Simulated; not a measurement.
## The complex V_B-Se_P in BP (F-43m) at charge −2

One charge state (−2) of a complex in BP (F-43m), run in a cell of 54 host atoms with 1 site emptied and Se put on another atom's site.

Calculated with an electronic-structure code; plane-wave PAW DFT, r2SCAN; relaxation and single points of a defect supercell at fixed charge in a uniform background.

### 1. The structure

The cell holds 53 atoms: 26 B, 26 P and 1 Se. Cell: a = 9.623 Å, b = 9.623 Å, c = 9.623 Å, α = 60.0°, β = 60.0°, γ = 60.0°. It derives from BP (space group F-43m). Nearest the centre at fractional (0.625, 0.292, 0.625): Se22 at 0.98 Å, P24 at 2.47 Å, P40 at 2.47 Å, P28 at 2.47 Å, B41 at 2.47 Å, B45 at 2.47 Å, B29 at 2.47 Å, B5 at 3.35 Å. The cell carries charge −2.

The host's dielectric constants go in as inputs: 9.31 for the electrons alone, 9.42 with the ions, computed on the host (DFPT, PBEsol, on the r2SCAN cell), and a cell off the functional's own equilibrium shifts the ionic part.

The cell's shortest repeat is 9.6 Å.

### 2. Geometry, r2SCAN

Each atom starts 0.05 Å or so off its site in a random direction: a symmetric start keeps its symmetry, and would miss off-centre moves and Jahn–Teller distortions. Forces are taken on a 2×2×2 shifted mesh. The cell holds 2 electrons more than the neutral one, with a uniform background that keeps it neutral on the whole.

qm2.relax/input.yaml reads:

```yaml
crystal:
  lattice:
    - [0.0, 6.80455623, 6.80455623]
    - [6.80455623, 0.0, 6.80455623]
    - [6.80455623, 6.80455623, 0.0]
  atoms:
    - { symbol: B, position: [0.0, 0.0, 0.0] }
    - { symbol: P, position: [0.25, 0.25, 0.25] }
    - { symbol: B, position: [0.0, 0.0, 0.33333333] }
    - { symbol: P, position: [0.25, 0.25, 0.58333333] }
    - { symbol: B, position: [0.0, 0.0, 0.66666667] }
    - { symbol: P, position: [0.25, 0.25, 0.91666667] }
    - { symbol: B, position: [0.0, 0.33333333, 0.0] }
    - { symbol: P, position: [0.25, 0.58333333, 0.25] }
    - { symbol: B, position: [0.0, 0.33333333, 0.33333333] }
    - { symbol: P, position: [0.25, 0.58333333, 0.58333333] }
    - { symbol: B, position: [0.0, 0.33333333, 0.66666667] }
    - { symbol: P, position: [0.25, 0.58333333, 0.91666667] }
    - { symbol: B, position: [0.0, 0.66666667, 0.0] }
    - { symbol: P, position: [0.25, 0.91666667, 0.25] }
    - { symbol: B, position: [0.0, 0.66666667, 0.33333333] }
    - { symbol: P, position: [0.25, 0.91666667, 0.58333333] }
    - { symbol: B, position: [0.0, 0.66666667, 0.66666667] }
    - { symbol: P, position: [0.25, 0.91666667, 0.91666667] }
    - { symbol: B, position: [0.33333333, 0.0, 0.0] }
    - { symbol: P, position: [0.58333333, 0.25, 0.25] }
    - { symbol: B, position: [0.33333333, 0.0, 0.33333333] }
    - { symbol: Se, position: [0.58333333, 0.25, 0.58333333] }
    - { symbol: B, position: [0.33333333, 0.0, 0.66666667] }
    - { symbol: P, position: [0.58333333, 0.25, 0.91666667] }
    - { symbol: B, position: [0.33333333, 0.33333333, 0.0] }
    - { symbol: P, position: [0.58333333, 0.58333333, 0.25] }
    - { symbol: B, position: [0.33333333, 0.33333333, 0.33333333] }
    - { symbol: P, position: [0.58333333, 0.58333333, 0.58333333] }
    - { symbol: B, position: [0.33333333, 0.33333333, 0.66666667] }
    - { symbol: P, position: [0.58333333, 0.58333333, 0.91666667] }
    - { symbol: B, position: [0.33333333, 0.66666667, 0.0] }
    - { symbol: P, position: [0.58333333, 0.91666667, 0.25] }
    - { symbol: B, position: [0.33333333, 0.66666667, 0.33333333] }
    - { symbol: P, position: [0.58333333, 0.91666667, 0.58333333] }
    - { symbol: B, position: [0.33333333, 0.66666667, 0.66666667] }
    - { symbol: P, position: [0.58333333, 0.91666667, 0.91666667] }
    - { symbol: B, position: [0.66666667, 0.0, 0.0] }
    - { symbol: P, position: [0.91666667, 0.25, 0.25] }
    - { symbol: B, position: [0.66666667, 0.0, 0.33333333] }
    - { symbol: P, position: [0.91666667, 0.25, 0.58333333] }
    - { symbol: B, position: [0.66666667, 0.0, 0.66666667] }
    - { symbol: P, position: [0.91666667, 0.25, 0.91666667] }
    - { symbol: B, position: [0.66666667, 0.33333333, 0.0] }
    - { symbol: P, position: [0.91666667, 0.58333333, 0.25] }
    - { symbol: B, position: [0.66666667, 0.33333333, 0.33333333] }
    - { symbol: P, position: [0.91666667, 0.58333333, 0.58333333] }
    - { symbol: P, position: [0.91666667, 0.58333333, 0.91666667] }
    - { symbol: B, position: [0.66666667, 0.66666667, 0.0] }
    - { symbol: P, position: [0.91666667, 0.91666667, 0.25] }
    - { symbol: B, position: [0.66666667, 0.66666667, 0.33333333] }
    - { symbol: P, position: [0.91666667, 0.91666667, 0.58333333] }
    - { symbol: B, position: [0.66666667, 0.66666667, 0.66666667] }
    - { symbol: P, position: [0.91666667, 0.91666667, 0.91666667] }
  host:
    repeats: [3, 3, 3]
    atoms:
      - { symbol: B, position: [0.0, 0.0, 0.0] }
      - { symbol: P, position: [0.75, 0.75, 0.75] }
total_charge: -2
basis:
  ecutwfc: 500
  xc_grid: 2
hamiltonian:
  xc: r2scan
  pseudopotentials: { kind: paw, paw: { folder: soft_1 } }
kpoints:
  mp_grid: { grid: [2, 2, 2], shift: [0.5, 0.5, 0.5] }
scf:
  occupations: { method: fixed }
  max_iter: 80
output:
  forces: true
  charged_corrections:
    epsilon: 9.31
    static_epsilon: 9.42
    defect_position: [0.625, 0.291667, 0.625]
relax:
  f_tol: 0.02
  max_steps: 80
  random_displacement: { amplitude: 0.05, seed: 3708 }
checkpoint:
  write: "../qm2.relax.run"
  compress: false
  write_wavefunctions: true
  write_every: 100000
```

On the command line:

```console
> dft run input.yaml --threads 4 --pin off --max-ram 7536MiB --backend cpu --events-out ev --progress --plain --runs-dir out
```

Numbers of over 12 decimals in the logs are rounded to 6 here.

Log:

```text
[... repeated set-up lines and file paths are left out, and long positions are rounded to six places ...]
Engine: dft, aarch64-unknown-linux-gnu
Pseudopotentials: kind: paw
Pseudopotential: B, paw, valence charge 3, recommended cutoff 500 eV (meta_gga), soft_1/B.paw
Pseudopotential: P, paw, valence charge 5, recommended cutoff 500 eV (meta_gga), soft_1/P.paw
Pseudopotential: Se, paw, valence charge 16, recommended cutoff 500 eV (meta_gga), soft_1/Se.paw
Functional definition: r2SCAN
  parameter k0 = 0.174
  parameter k1 = 0.065
  parameter a1 = 4.9479
  exchange = r2scan_x(k0 = k0, k1 = k1, a1 = a1)
  correlation = r2scan_c
Crystal: 53 atoms, lattice volume = 630.129 Å³
Basis set: ecut = 500 eV, 16049 PW (Γ), exchange–correlation on 144×144×144 points (8 copies of the dense FFT grid, shifted against one another)
Bands: 166, of which v1, the nominal top of the filled ones, is band 113 counted from 1 (112 counted from 0)
Symmetry: 1 space group operations
k-points: 4 of 8 (time reversal used)
Non-local potential: B, projectors of the file, l = 0: 2, l = 1: 2, l = 2: 1
Non-local potential: P, projectors of the file, l = 0: 2, l = 1: 2, l = 2: 1
Non-local potential: Se, projectors of the file, l = 0: 2, l = 1: 2, l = 2: 3, l = 3: 1
PAW form: soft (Blöchl's): semilocal exchange-correlation on the pseudo side does not see the compensation charge
PAW frozen core: B, regenerated for the run's functional (the file was generated under x = pbe(κ = 0.804, μ = 0.219515), c = pbe(β = 0.066725))
PAW frozen core: P, regenerated for the run's functional (the file was generated under x = pbe(κ = 0.804, μ = 0.219515), c = pbe(β = 0.066725))
PAW frozen core: Se, regenerated for the run's functional (the file was generated under x = pbe(κ = 0.804, μ = 0.219515), c = pbe(β = 0.066725))
PAW one-centre angular grid: B, 302 points (default); XC on 223 of its mesh's 2233 points in the sphere
PAW one-centre angular grid: P, 302 points (default); XC on 160 Gauss nodes
PAW one-centre angular grid: Se, 590 points (default); XC on 160 Gauss nodes
Initial density: superposition of atomic densities (chi_scale 0.1, normalization cell, long waves kept (reshape's long-wave potential 0.21 eV rms))
Initial wavefunctions: pseudopotential atomic-orbital guess
Functional: x = r2scan, c = r2scan; τ floored in thin density (d = 2e-4 eV/Å³)
SCF iter   1: F=—  HF=-29300.261101 eV  |F-HF|=—  |Δ(HF+E_count)|=         —  Δρ=8.67e-2  dr2=6.07e1  dr2_τ=5.84e0  ethr=3.10e-3  ⟨swp⟩=5.8  Hψ=2357  notcnv=0  defer=193
preconditioner: auto → Resta (q_TF=auto, 2.300 Å⁻¹)  ε∞=4.5  [insulator: Δε(μ)=0.598 eV  Ē_g=11.615 eV  n_scr=136 (ndim 8)  ℏωp=21.7 eV  f_vac=0.000  ε∞_Penn≈4.5]
SCF iter   2: F=—  HF=-29288.585175 eV  |F-HF|=—  |Δ(HF+E_count)|=    1.17e1  Δρ=4.27e-2  dr2=1.20e1  dr2_τ=2.48e-1  ethr=3.10e-3  ⟨swp⟩=3.0  Hψ=1206  notcnv=0  defer=192
SCF iter   3: F=—  HF=-29287.020403 eV  |F-HF|=—  |Δ(HF+E_count)|=    1.56e0  Δρ=9.40e-3  dr2=5.85e-1  dr2_τ=1.82e-2  ethr=3.10e-3  ⟨swp⟩=3.0  Hψ=1184  notcnv=0  defer=196
SCF iter   4: F=—  HF=-29287.040071 eV  |F-HF|=—  |Δ(HF+E_count)|=   1.97e-2  Δρ=2.11e-3  dr2=3.87e-2  dr2_τ=1.54e-3  ethr=2.59e-4  ⟨swp⟩=3.2  Hψ=951  notcnv=0  defer=204
SCF iter   5: F=—  HF=-29287.030124 eV  |F-HF|=—  |Δ(HF+E_count)|=   9.95e-3  Δρ=8.15e-4  dr2=2.61e-3  dr2_τ=2.28e-4  ethr=1.71e-5  ⟨swp⟩=3.0  Hψ=950  notcnv=0  defer=204
SCF iter   6: F=—  HF=-29287.031301 eV  |F-HF|=—  |Δ(HF+E_count)|=   1.18e-3  Δρ=1.63e-4  dr2=1.17e-4  dr2_τ=1.09e-5  ethr=1.16e-6  ⟨swp⟩=2.0  Hψ=1124  notcnv=0  defer=204
SCF iter   7: F=—  HF=-29287.031340 eV  |F-HF|=—  |Δ(HF+E_count)|=   3.90e-5  Δρ=3.12e-5  dr2=1.08e-5  dr2_τ=3.91e-7  ethr=5.18e-8  ⟨swp⟩=2.0  Hψ=931  notcnv=0  defer=204
SCF iter   8: F=-29287.031340 eV  HF=-29287.031340 eV  |F-HF|=2.68e-7  |Δ(HF+E_count)|=   1.65e-8  Δρ=8.22e-6  dr2=6.30e-7  dr2_τ=2.84e-8  ethr=4.42e-9  ⟨swp⟩=5.2  Hψ=2019  notcnv=0
SCF 1 converged in 8 iterations: F = -29287.031340 eV  dr2 = 6.30e-7
  greatest PAW one-centre occupation: 1.000 electrons in one spin orbital (limit 2), on the Se atom at site 21 (counted from 0), in its partial waves of l = 2
relax step   1: F+E_penalty+E_count = -29287.03134010 eV  Δ(F+E_penalty+E_count) = +0.000e0 eV  max|allowed force component| = 2.606e0 eV/Å  Δτ_max = 0.0000 Å  (8 SCF iters, dr2 threshold 1.00e-5 eV, accepted)
[... the SCF cycles and remarks between the steps are left out from here to the last step ...]
relax step   2: F+E_penalty+E_count = -29288.53531439 eV  Δ(F+E_penalty+E_count) = -1.504e0 eV  max|allowed force component| = 9.839e-1 eV/Å  Δτ_max = 0.1581 Å  (5 SCF iters, dr2 threshold 1.00e-4 eV, accepted)
relax step   3: F+E_penalty+E_count = -29288.97921742 eV  Δ(F+E_penalty+E_count) = -4.439e-1 eV  max|allowed force component| = 8.382e-2 eV/Å  Δτ_max = 0.0785 Å  (5 SCF iters, dr2 threshold 6.05e-5 eV, accepted)
relax step   4: F+E_penalty+E_count = -29288.98550758 eV  Δ(F+E_penalty+E_count) = -6.290e-3 eV  max|allowed force component| = 1.234e-2 eV/Å  Δτ_max = 0.0241 Å  (6 SCF iters, dr2 threshold 4.39e-7 eV, accepted)
iter 1 solved again at ethr=3.58e-11 eV; its pass at ethr=3.10e-3 eV (dr2=8.09e-8 eV) is discarded
SCF iter   1: F=—  HF=-29288.985508 eV  |F-HF|=—  |Δ(HF+E_count)|=         —  Δρ=4.09e-6  dr2=8.09e-8  dr2_τ=1.95e-9  ethr=3.58e-11  ⟨swp⟩=1.0  Hψ=1564  notcnv=0  defer=203
SCF iter   2: F=-29288.985508 eV  HF=-29288.985508 eV  |F-HF|=2.53e-8  |Δ(HF+E_count)|=   6.20e-8  Δρ=2.80e-6  dr2=3.46e-8  dr2_τ=5.13e-10  ethr=3.58e-11  ⟨swp⟩=4.0  Hψ=1596  notcnv=0
SCF 5 converged in 2 iterations: F = -29288.985508 eV  dr2 = 3.46e-8
relax step   5: F+E_penalty+E_count = -29288.98550759 eV  Δ(F+E_penalty+E_count) = -1.511e-8 eV  max|allowed force component| = 1.235e-2 eV/Å  Δτ_max = 0.0000 Å  (2 SCF iters, accepted)
NSCF: frozen V_eff on 4 k-points
the band table was solved once a step of the walk had ended and its energy, with any forces and stress, was formed, with the checks that follow a solve (3953 applications of the Hamiltonian). They found nothing against the state; [...]
iter 1 solved again at ethr=1.53e-11 eV; its pass at ethr=3.10e-3 eV (dr2=3.45e-8 eV) is discarded
SCF iter   1: F=—  HF=-29288.985508 eV  |F-HF|=—  |Δ(HF+E_count)|=         —  Δρ=2.79e-6  dr2=3.45e-8  dr2_τ=5.13e-10  ethr=1.53e-11  ⟨swp⟩=1.0  Hψ=1844  notcnv=0
SCF iter   2: F=-29288.985508 eV  HF=-29288.985508 eV  |F-HF|=8.75e-9  |Δ(HF+E_count)|=   2.07e-8  Δρ=1.85e-6  dr2=1.48e-8  dr2_τ=2.16e-10  ethr=1.53e-11  ⟨swp⟩=4.0  Hψ=1591  notcnv=0
SCF 6 converged in 2 iterations: F = -29288.985508 eV  dr2 = 1.48e-8
NSCF: frozen V_eff on 4 k-points
the band table was solved once a step of the walk had ended and its energy, with any forces and stress, was formed, with the checks that follow a solve (2475 applications of the Hamiltonian). They found nothing against the state; [...]
SCF converged after 2 iterations
Free energy (F): -29288.985508 eV
Harris-Foulkes:  -29288.985508 eV  (|F-HF|=8.75e-9)
Internal energy: -29288.985508 eV  (E = F + TS)
E sigma→0 (E₀):  -29288.985508 eV
Fermi energy:    10.206248 eV
--- Per-component energies (eV) ---
  E_band       = 121.963211
  E_kinetic    = 3282.691919
  E_local      = -4847.692847  (includes V_loc(G=0)·N_el)
  E_nonlocal   = 664.456481
  E_hartree    = 2158.060516
  E_xc         = -2741.016958
  E_vxc        = -2960.990172  (∫ρ·V_xc dr)
  E_paw        = -18929.834314  (= ΣΔE_a)
  E_vpaw       = -467.609483  (= ΣTr[D̂ρ^β])
  E_aug_tail   = -0.000002  (compensation charges beyond the density's cutoff)
  E_vtau       = 134.986974  (kinetic-family band-sum trace: ∫τ·v_τ [+ j·A + Jᵃ·Aᵃ] dr)
  E_ewald      = -8871.044147
  E_core_change = -4.606156  (= ΣΔE_core)
  E_smearing   = -0.000000  (= −TS)
  E_closure    = -0.000000  (closes the sum)
  E_deformation_potential = -32.311395  (in the stress; not in F)
  Σ components = -29288.985508   (vs F -29288.985508, Δ=0.00e0)
--- Forces (eV/Å), atoms counted from 1 ---
  atom   1  B     -0.00207144    -0.00213119    -0.00231699
  atom   2  P      0.00453953     0.00351520     0.00519237
  [... 2 atoms left out ...]
  atom   5  B     -0.00171529    -0.00102224    -0.00087117
  [... 16 atoms left out ...]
  atom  22  Se    -0.00833093    -0.00946399    -0.00791053
  [... 1 atom left out ...]
  atom  24  P     -0.00367210    -0.00201667     0.00464278
  [... 3 atoms left out ...]
  atom  28  P     -0.00016639     0.01240907    -0.00107493
  atom  29  B      0.00764712    -0.00240427    -0.00264403
  [... 7 atoms left out ...]
  atom  37  B     -0.00247640     0.00132018    -0.00082973
  [... 2 atoms left out ...]
  atom  40  P      0.00966941     0.00125400    -0.00298317
  atom  41  B     -0.00283544     0.00487561    -0.00237337
  [... 3 atoms left out ...]
  atom  45  B     -0.00102724    -0.00186847     0.00873837
  [... 5 atoms left out ...]
  atom  51  P      0.00705106    -0.00663825    -0.00561687
  [... 2 atoms left out ...]
  max |Σ_I F_I| component: 2.66e-3 eV/Å
--- Charged-cell corrections in eV (Makov–Payne, q = -2.000 e, ε = 9.420) ---
  F (periodic)     = -29288.985508  (uncorrected; the corrections below are reported, never added to it)
  E_corr1          = +1.029977  (monopole, q²α_M/2εL)
  F Makov-Payne    = -29287.955531  (F + E_corr1; no measured alignment; for a localised charge, not one spread in a band: unchecked)
  no potential alignment in this run, which stands beside a crystal: run the host's input off dft write-host-input, and read the two finished runs by dft place-levels (neither reads a slab, a wire or a sheet, whose cell leaves a vacuum)
--- Band table (eV) ---
  k-point 0: bands = ["-39.9903", "-39.9903", "-39.9112", "-39.9112", [... 158 left out ...] "15.2683", "15.4802", "15.7145", "15.7146"]
  k-point 1: bands = ["-39.9903", "-39.9903", "-39.9112", "-39.9112", [... 158 left out ...] "15.5132", "15.6047", "15.7002", "15.7047"]
  [... further k-points left out ...]
--- Relaxed structure (5 steps of the walk, 5 accepted, 0 SCFs on fresh bases) ---
  F+E_penalty+E_count = -29288.98550759 eV   max|allowed force component| = 1.235e-2 eV/Å
  atoms:
    - { symbol: B, position: [-0.000473, 0.000342, -0.001092] }
    - { symbol: P, position: [0.248758, 0.251186, 0.248098] }
    [... 2 atoms left out ...]
    - { symbol: B, position: [0.001649, 0.003190, 0.663981] }
    [... 16 atoms left out ...]
    - { symbol: Se, position: [0.591419, 0.258153, 0.590779] }
    [... 1 atom left out ...]
    - { symbol: P, position: [0.585119, 0.251917, 0.909998] }
    [... 3 atoms left out ...]
    - { symbol: P, position: [0.585116, 0.577462, 0.584408] }
    - { symbol: B, position: [0.328557, 0.334290, 0.666907] }
    [... 7 atoms left out ...]
    - { symbol: B, position: [0.664611, 0.003246, 0.000955] }
    [... 2 atoms left out ...]
    - { symbol: P, position: [0.910685, 0.251866, 0.584439] }
    - { symbol: B, position: [0.667534, -0.004706, 0.666904] }
    [... 3 atoms left out ...]
    - { symbol: B, position: [0.667545, 0.334309, 0.327919] }
    [... 5 atoms left out ...]
    - { symbol: P, position: [0.917558, 0.916697, 0.583373] }
    [... 2 atoms left out ...]
```

The job ended after 2.5 min (4 threads of Arm Neoverse V1, shared host; peak memory 3.1 GiB).

Relaxation path:

```tsv
step	energy less that of the first step (eV)	largest force component (eV/Å)
1	0.0000	2.6057
2	-1.5040	0.9839
3	-1.9479	0.0838
4	-1.9542	0.0123
5	-1.9542	0.0124
```

The atoms that moved most (Å, from the sites as typed, ahead of the random displacement, the mean shift of all atoms taken out):

```tsv
atom	dx	dy	dz	length
Se22	0.110	0.110	0.110	0.190
P24	-0.029	-0.029	0.024	0.048
P40	0.024	-0.029	-0.029	0.047
P28	-0.029	0.024	-0.029	0.047
B41	-0.027	0.012	-0.027	0.040
B29	0.012	-0.027	-0.027	0.040
B45	-0.027	-0.027	0.012	0.040
B35	-0.003	0.007	0.033	0.033
```

The largest force component ends at 0.0124 eV/Å, within the tolerance of 0.02 eV/Å. The energy fell by 1.95 eV, counted from the randomly displaced start.

Neighbours of the ideal centre at the end:

```tsv
atom	distance (Å)
Se22	0.796
P24	2.421
P40	2.425
P28	2.426
B41	2.512
B29	2.513
B45	2.517
B37	3.349
B25	3.350
B5	3.353
P36	3.353
B35	3.353
P6	3.354
B9	3.356
P51	3.356
B50	3.357
```

(Part 1 of 2 ends here.)

[Logs are printed without paths, hosts, clocks, repeated set-up lines and the standing remarks that a program may print on its own settings, such as how far it seeks lower states.]

[Hosts, paths, dates, database ids (printed as entryN), source tags and the programs' standing remarks are cut or masked in the printed files.]

[A defect's name tells the site on which it was built; relaxed atoms can leave that site.]

[For some hosts the program warned that the k-mesh of the response run may be too coarse for force constants and the static dielectric constant; such warnings are not shown here.]
